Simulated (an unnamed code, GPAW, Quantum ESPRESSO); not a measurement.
# Bands by layer and vacuum level of the (010) face of P (16-atom slab), part 3 of 9

Aim: the bands that angle-resolved photoemission would see on the (010) face of P (16-atom slab), and the vacuum level.

What experiments report for this system:
- Relaxation, buckling: height difference between P1 and P2 top surface atoms: 0.05 Å (photoelectron diffraction; cleaved commercial single crystal in vacuum; uncertainty equals the value, consistent with zero; only subtle R-factor improvement, several local minima). “Surface Structure Determination of Black Phosphorus Using Photoelectron Diffraction”, 2015, arxiv:1511.02668.

unnamed code, Quantum ESPRESSO 7.5 and GPAW 26.7.0; DFT, PBEsol, plane-wave PAW, default files, scalar-relativistic (the session's first sound run).

So far, work function, upper face (eV): step 3 (relaxing the atoms) 4.46.

## (4) Bands by layer (continued)

Peaks of A(k,E) at the labelled points: for each region the eleven nearest the zero at most, each over 6 % of that point's highest, and the highest may be left out; weight and spread sum the levels within three half widths or 0.3 eV, so near peaks share levels. Peaks of the spectral function, the first 40 of 80 rows:

```
point  weight on  E (eV)  A (1/eV)  weight near the peak  rms spread of levels (eV)
    X      total   -5.35     13.66                     8                      0.083
    X      total   -3.37     17.12                    10                      0.148
    X      total   -3.01     9.063                    12                      0.228
    X      total   -2.83     8.608                     6                      0.184
    X      total   -2.55     8.215                     6                      0.175
    X      total    0.63     15.79                    10                      0.184
    X      total    1.19     14.81                     8                      0.085
    X        top   -5.31     3.768                 1.997                      0.065
    X        top   -3.33     4.336                 2.218                      0.113
    X        top   -2.79     2.422                 2.082                      0.207
    X        top   -2.57      2.55                 2.082                      0.207
    X        top    0.67     3.877                 2.042                      0.123
    X        top    1.21       4.2                 2.125                      0.066
    X     middle   -5.43     5.267                 3.122                      0.085
    X     middle   -3.39     6.709                 3.947                      0.165
    X     middle   -3.01     3.378                 4.558                      0.231
    X     middle   -2.39     2.378                 1.657                      0.197
    X     middle    0.59     6.281                 3.077                      0.052
    X     middle    1.17     4.672                 2.546                      0.086
    Γ      total   -4.17     7.733                     4                      0.071
    Γ      total   -2.43      8.77                     6                      0.159
    Γ      total   -1.97     3.656                     3                       0.18
    Γ      total   -1.31     2.953                     2                      0.219
    Γ      total   -0.87     2.941                     2                      0.219
    Γ      total   -0.23     3.682                     3                      0.167
    Γ      total    0.11     4.999                     5                      0.299
    Γ      total    0.73     9.431                     7                       0.16
    Γ      total    2.09     6.392                     4                      0.125
    Γ        top   -4.99     2.086                 1.636                       0.19
    Γ        top   -4.13     2.058                     1                      0.057
    Γ        top   -2.41       2.6                   1.7                       0.16
    Γ        top   -1.31     0.537                 0.469                      0.202
    Γ        top   -0.87     0.882                 0.469                      0.202
    Γ        top   -0.23     1.131                 0.797                      0.166
    Γ        top    0.03      1.21                  1.21                      0.293
    Γ        top    0.81     2.242                 1.724                      0.175
    Γ        top    2.09     1.756                 1.004                      0.107
    Γ     middle   -5.27     2.278                 2.404                       0.24
    Γ     middle   -5.01     2.851                 1.922                      0.186
    Γ     middle   -4.21     2.989                 1.553                      0.074
```

The DOS has structure finer than the step of the table below, so its rows give means over 0.5 eV, whole bins alone (the curve runs from -17.7 to 2.00 eV). Peaks (eV: height): total -9.70: 8.92, -5.70: 11.9, -4.00: 12.8, -3.60: 11.1, -2.40: 9.83, -1.90: 12.5, 1.30: 10.1; P 3p -6.30: 7.21, -5.70: 10.7, -4.00: 11.1, -3.60: 9.89, -2.40: 8.16, -1.90: 10.3, 1.40: 7.31; P 3s -15.00: 3.73, -14.40: 3.54, -13.70: 4.25, -13.00: 6.23, -12.50: 4.85, -10.30: 5.26, -9.70: 5.45.

DOS against E, zero at the top of the filled bands on the mesh; means over each step; values in states/eV/cell:

```
E (eV)   total    P 3p    P 3s
 -16.5  3.5e-5       0  3.2e-5
 -16.0   0.427  0.0555   0.371
 -15.5    2.73   0.523    2.20
 -15.0    3.61   0.924    2.68
 -14.5    3.31   0.922    2.37
 -14.0    3.83    1.14    2.68
 -13.5    4.08    1.11    2.94
 -13.0    6.56    1.83    4.70
 -12.5    5.07    1.33    3.71
 -12.0    1.68   0.490    1.18
 -11.5    1.36   0.469   0.883
 -11.0    1.33   0.507   0.808
 -10.5    4.48    1.80    2.63
 -10.0    6.87    2.72    4.09
  -9.5    5.12    2.09    2.98
  -9.0    3.54    1.51    1.98
  -8.5    2.95    1.37    1.54
  -8.0    1.98   0.991   0.963
  -7.5    1.00   0.524   0.466
  -7.0    4.14    3.02    1.07
  -6.5    6.07    5.43   0.544
  -6.0    7.49    6.85   0.509
  -5.5    10.4    8.77    1.43
  -5.0    6.67    5.55    1.00
  -4.5    6.72    5.59    1.00
  -4.0    11.0    9.53    1.23
  -3.5    9.41    8.37   0.820
  -3.0    6.81    5.90   0.720
  -2.5    8.91    7.47    1.14
  -2.0    9.90    8.16    1.47
  -1.5    7.90    6.53    1.14
  -1.0    3.49    2.93   0.444
  -0.5   0.929   0.782   0.113
   0.0    1.01   0.813   0.124
   0.5    5.02    3.57   0.825
   1.0    7.92    5.50    1.24
   1.5    9.37    6.78    1.24
```

This run's widths, added to any smearing of the DOS itself: Gaussian 0.35 eV, Lorentzian 0.05 eV. Table of intensity by binding energy, zero at the top of the filled bands on the mesh; values in % of the maximum within 13 eV:

```
binding energy (eV)  21.2 eV  60 eV  100 eV  1486.7 eV  5950 eV
                 -1    0.253  0.267   0.265      0.163    0.111
                  0     3.78   3.49    3.57       2.19     1.41
                  1     31.0   31.5    31.5       17.5     11.1
                  2     85.6   91.0    89.9       51.7     34.5
                  3     60.8   60.2    60.2       31.8     19.0
                  4     99.1   98.5    98.6       51.9     31.2
                  5     58.8   62.1    61.3       35.9     23.9
                  6     66.5   60.3    61.6       29.7     15.2
                  7     31.7   37.2    35.9       29.3     23.2
                  8     13.6   24.4    22.0       23.5     21.7
                  9     20.6   41.1    36.5       45.0     43.1
                 10     34.5   69.6    62.1       85.3     83.1
                 11     6.54   16.0    14.1       18.9     18.4
                 12        -   20.7    18.0       27.5     27.5
                 13        -   75.6    65.3       99.4     99.4
                 14        -   41.5    36.2       55.7     55.8
                 15        -   42.2    36.4       57.2     57.6
                 16        -   4.71    4.09       8.13     8.50
                 17        -  0.247   0.217      0.326    0.324
```

Maxima picked by a test of local sharpness, so broad peaks and shoulders can be missing; peaks within 0.45 eV of a curve's cut are left out. Valence peaks, by row, the first 40 of 62 rows:

```
photon energy (eV)  binding energy (eV)  height (% of the maximum within 13 eV)  main shell  its share (%)
              21.2                10.22                                   34.21        P 3p          75.33
              21.2                9.773                                   38.64        P 3p          75.53
              21.2                9.023                                   20.64        P 3p          78.25
              21.2                6.273                                   64.24        P 3p          98.37
              21.2                5.623                                   92.37        P 3p          97.19
              21.2                4.723                                   61.95        P 3p          95.97
              21.2                3.973                                     100        P 3p          97.36
              21.2                1.873                                   89.92        P 3p          96.38
                60                14.97                                   42.55        P 3s          80.86
                60                14.32                                   43.14        P 3s          78.51
                60                13.67                                   55.23        P 3s          78.95
                60                12.97                                   76.49        P 3s           79.1
                60                11.07                                   16.07        P 3s          69.93
                60                10.22                                   70.83        P 3s          69.17
                60                9.773                                   80.13        P 3s          68.78
                60                9.023                                   41.27        P 3s          65.36
                60                6.273                                   58.88        P 3p          89.83
                60                5.573                                   90.51        P 3p          82.56
                60                4.723                                   65.26        P 3p          77.85
                60                3.923                                     100        P 3p          84.91
                60                1.873                                   94.99        P 3p          80.39
               100                14.97                                   36.66        P 3s          76.91
               100                14.32                                   37.42        P 3s          74.24
               100                13.67                                   47.81        P 3s          74.74
               100                12.97                                   66.08        P 3s           74.9
               100                11.07                                   14.21        P 3s          64.75
               100                10.22                                   62.85        P 3s          63.88
               100                9.773                                    71.1        P 3s          63.51
               100                9.023                                   36.67        P 3s          59.85
               100                6.273                                   60.08        P 3p          91.81
               100                5.573                                   90.76        P 3p          85.72
               100                4.723                                   64.52        P 3p           81.6
               100                3.923                                     100        P 3p          87.64
               100                1.873                                   93.98        P 3p          83.68
              1487                15.02                                   57.34        P 3s          95.23
              1487                14.32                                   57.11        P 3s          94.45
              1487                13.67                                   73.29        P 3s           94.6
              1487                12.97                                     100        P 3s          94.62
              1487                11.12                                   19.34        P 3s          91.67
              1487                10.22                                   85.33        P 3s          91.25
```

The planar mean, electrostatic potential oscillates, so the rows of the table below give means over windows of 2.57 Å about each position, cut where the curve ends. Its maxima inside the range that stand out by 2 % of the span (Å: eV): 7.7: -0.871, 10.3: 3.09, 12.9: -0.906, 15.4: 3.32, 18.0: -0.906, 20.6: 3.09, 23.1: -0.871. Its minima: 6.6: -16.2, 8.7: -16.3, 11.7: -16.3, 13.9: -16.3, 17.0: -16.3, 19.1: -16.3, 22.1: -16.3, 24.3: -16.2.

From the Fermi level. Table of planar mean, electrostatic potential by z; means over each step:

z (Å), planar mean, electrostatic potential (eV) and a bar from the least value:
```
     1.28        4.4 ##############################
     3.85        4.3 ##############################
     6.42       -6.0 
     8.99       -6.0 #
    11.56       -6.2 
    14.13       -6.0 #
    16.70       -6.0 #
    19.27       -6.2 
    21.84       -6.0 #
    24.41       -6.1 
    26.98        4.3 ##############################
    29.55        4.4 ##############################
```

The intensity has structure finer than the step of the table below, so its rows give means over 1 eV, whole bins alone (the curve runs from -17.7 to 1.40 eV). Peaks (eV: height): P K-beta -9.9: 29.4, -5.6: 91.2, -3.9: 99.9; P K-beta, E along x -10.3: 36.5, -5.7: 98.8, -4.0: 99.1; P K-beta, E along y -9.7: 33.6, -3.8: 113; P K-beta, E along z -1.9: 144; P L2,3 -15.0: 58.2, -13.7: 73.4, -13.0: 100.0, -9.8: 90.8.

Shapes are the site's partial DOS without matrix elements, which overweights lines from ligand s bands. Intensity against emission energy less the core level's binding energy, zero at the top of the filled bands on the mesh; means over each step; values in % of the unpolarised maximum:

```
emission energy less the core level's binding energy (eV)  P K-beta  P K-beta, E along x  P K-beta, E along y  P K-beta, E along z  P L2,3
                                                      -17      1.01                0.980                 1.03                 1.01   0.220
                                                      -16      3.40                 2.77                 3.36                 4.07    15.2
                                                      -15      9.73                 9.29                 10.6                 9.27    47.0
                                                      -14      14.0                 15.5                 16.1                 10.5    58.8
                                                      -13      17.0                 21.5                 16.6                 13.0    78.7
                                                      -12      11.0                 16.3                 8.34                 8.34    34.0
                                                      -11      12.6                 19.9                 9.21                 8.61    20.8
                                                      -10      27.2                 29.8                 27.5                 24.2    78.0
                                                       -9      21.4                 19.8                 23.8                 20.6    38.3
                                                       -8      18.1                 15.1                 19.8                 19.5    18.7
                                                       -7      39.7                 41.8                 38.7                 38.6    17.4
                                                       -6      79.8                 92.4                 78.7                 68.2    14.6
                                                       -5      79.7                 82.2                 81.1                 75.7    23.0
                                                       -4      93.6                 91.1                  103                 86.6    21.1
                                                       -3      84.8                 69.7                 91.5                 93.2    16.5
                                                       -2      84.4                 39.5                 82.7                  131    27.1
                                                       -1      42.9                 12.6                 45.6                 70.6    10.5
                                                        0      10.3                 3.81                 10.2                 17.0   0.895
```

Sums over each group's atoms; left-over states aren't shared out by site. Site centres, by row:

```
       group  element  shell  occupied states  centre of occupied part (eV)  centre up to the window's top (eV)
     layer 1        P     3s            3.231                        -10.03                              -9.197
     layer 1        P     3p            6.587                        -5.195                              -4.074
     layer 2        P     3s            3.246                        -10.02                              -9.161
     layer 2        P     3p            6.599                        -5.316                               -4.17
     layer 3        P     3s            3.245                        -10.06                              -9.199
     layer 3        P     3p            6.592                        -5.352                              -4.189
      middle        P     3s            6.479                        -10.07                               -9.21
      middle        P     3p             13.2                        -5.336                              -4.185
other layers        P     3s            9.722                        -10.04                              -9.185
other layers        P     3p            19.78                        -5.288                              -4.144
```

The spectra weight each projected shell by its atomic cross section (Dirac–Hartree–Slater) and angular factor, for linear light with the analyser at 0° from the polarisation. Broadening, on top of any smearing of the DOS itself: a Gaussian of 0.35 eV and a Lorentzian of 0.05 eV plus 0 times the binding energy (full widths), Fermi edge at 300 K. Each atom is damped by exp[−depth/(λ cos θ)], θ = 60° from the normal, λ from the universal curve. Curves are cut 10 eV under the photon energy, above any shell that the free atom's threshold puts out of reach, or at the lower edge of the window: 11.2 eV at 21.2 eV, 17.7 eV at 60 eV, 17.7 eV at 100 eV, 17.7 eV at 1486.7 eV and 17.7 eV at 5950 eV. Dipole terms alone, which is rough above 3 keV; no background, satellites or final-state effects.

Share of each shell in the spectrum's area (%), by photon energy:

```
shell  21.2 eV  60 eV  100 eV  1486.7 eV  5950 eV
 P 3s      5.9   41.7    36.1       77.1     94.4
 P 3p     94.1   58.3    63.9       22.9      5.6
```

Regions along c: top from 20.6 to 28.3 Å, middle from 11.8 to 19.1 Å.

States with weight above 0.08 nearest the zero at X of the zone, within the window kept, -8.0 to 2.3 eV (levels that the program groups as degenerate share a row):

```
E (eV)  weight, total  weight, top  weight, middle
 -2.56           2.00         0.76            0.22
 -2.38           2.00         0.39            0.82
  0.53           2.00         0.27            1.04
  0.58           2.00         0.21            1.21
  0.65           2.00         0.55            0.59
  0.69           2.00         0.86            0.23
  1.05           2.00         0.16            0.93
  1.18           2.00         0.66            0.57
  1.21           2.00         0.53            0.67
  1.29           2.00         0.78            0.38
```

States with weight above 0.08 nearest the zero at Y of the zone, within the window kept, -8.0 to 2.3 eV (levels that the program groups as degenerate share a row):

```
E (eV)  weight, total  weight, top  weight, middle
 -3.18           2.00         0.92            0.09
 -2.82           2.00         0.41            0.80
 -1.66           2.00         0.46            0.81
 -1.50           2.00         0.52            0.83
 -1.38           2.00         0.62            0.55
 -1.35           2.00         0.39            0.95
  1.31           2.00         0.09            0.94
  1.32           2.00         0.07            1.61
  1.38           2.00         0.91            0.08
  1.42           2.00         0.93            0.11
```

States with weight above 0.08 nearest the zero at S of the zone, within the window kept, -8.0 to 2.3 eV (levels that the program groups as degenerate share a row):

```
E (eV)  weight, total  weight, top  weight, middle
 -6.00           4.00         0.48            2.18
 -5.80           4.00         1.22            0.98
 -5.47           4.00         1.48            0.85
 -5.29           4.00         0.81            1.72
 -2.18           4.00         0.37            2.08
 -1.98           4.00         1.62            0.47
  1.67           4.00         0.87            1.66
  1.97           4.00         1.13            1.19
```

The largest force component on a free atom is 0.022 eV/Å, so the atoms are at rest for these settings too. The work function differs by 0.04 eV from that of the relaxation's coarser mesh, a measure of the mesh error.

Run time: 15 s on 8 threads of Arm Neoverse V2, shared host (unnamed code, SCF, states at listed k-points, fields at the nuclei and DOS, PBEsol, P, 16 atoms, k-mesh 8×6×1, cutoff 420 eV).

(Part 3 of 9 ends here.)

[Logs are printed without paths, hosts, clocks, repeated set-up lines and the standing remarks that a program may print on its own settings, such as how far it seeks lower states.]

[Hosts, paths, dates, database ids (printed as entryN), source tags and the programs' standing remarks are cut or masked in the printed files.]

[Maps of the electrostatic potential energy from the unnamed code leave out the sawtooth potential of an applied field or a dipole correction, so their vacuum need not be flat; work functions include it.]
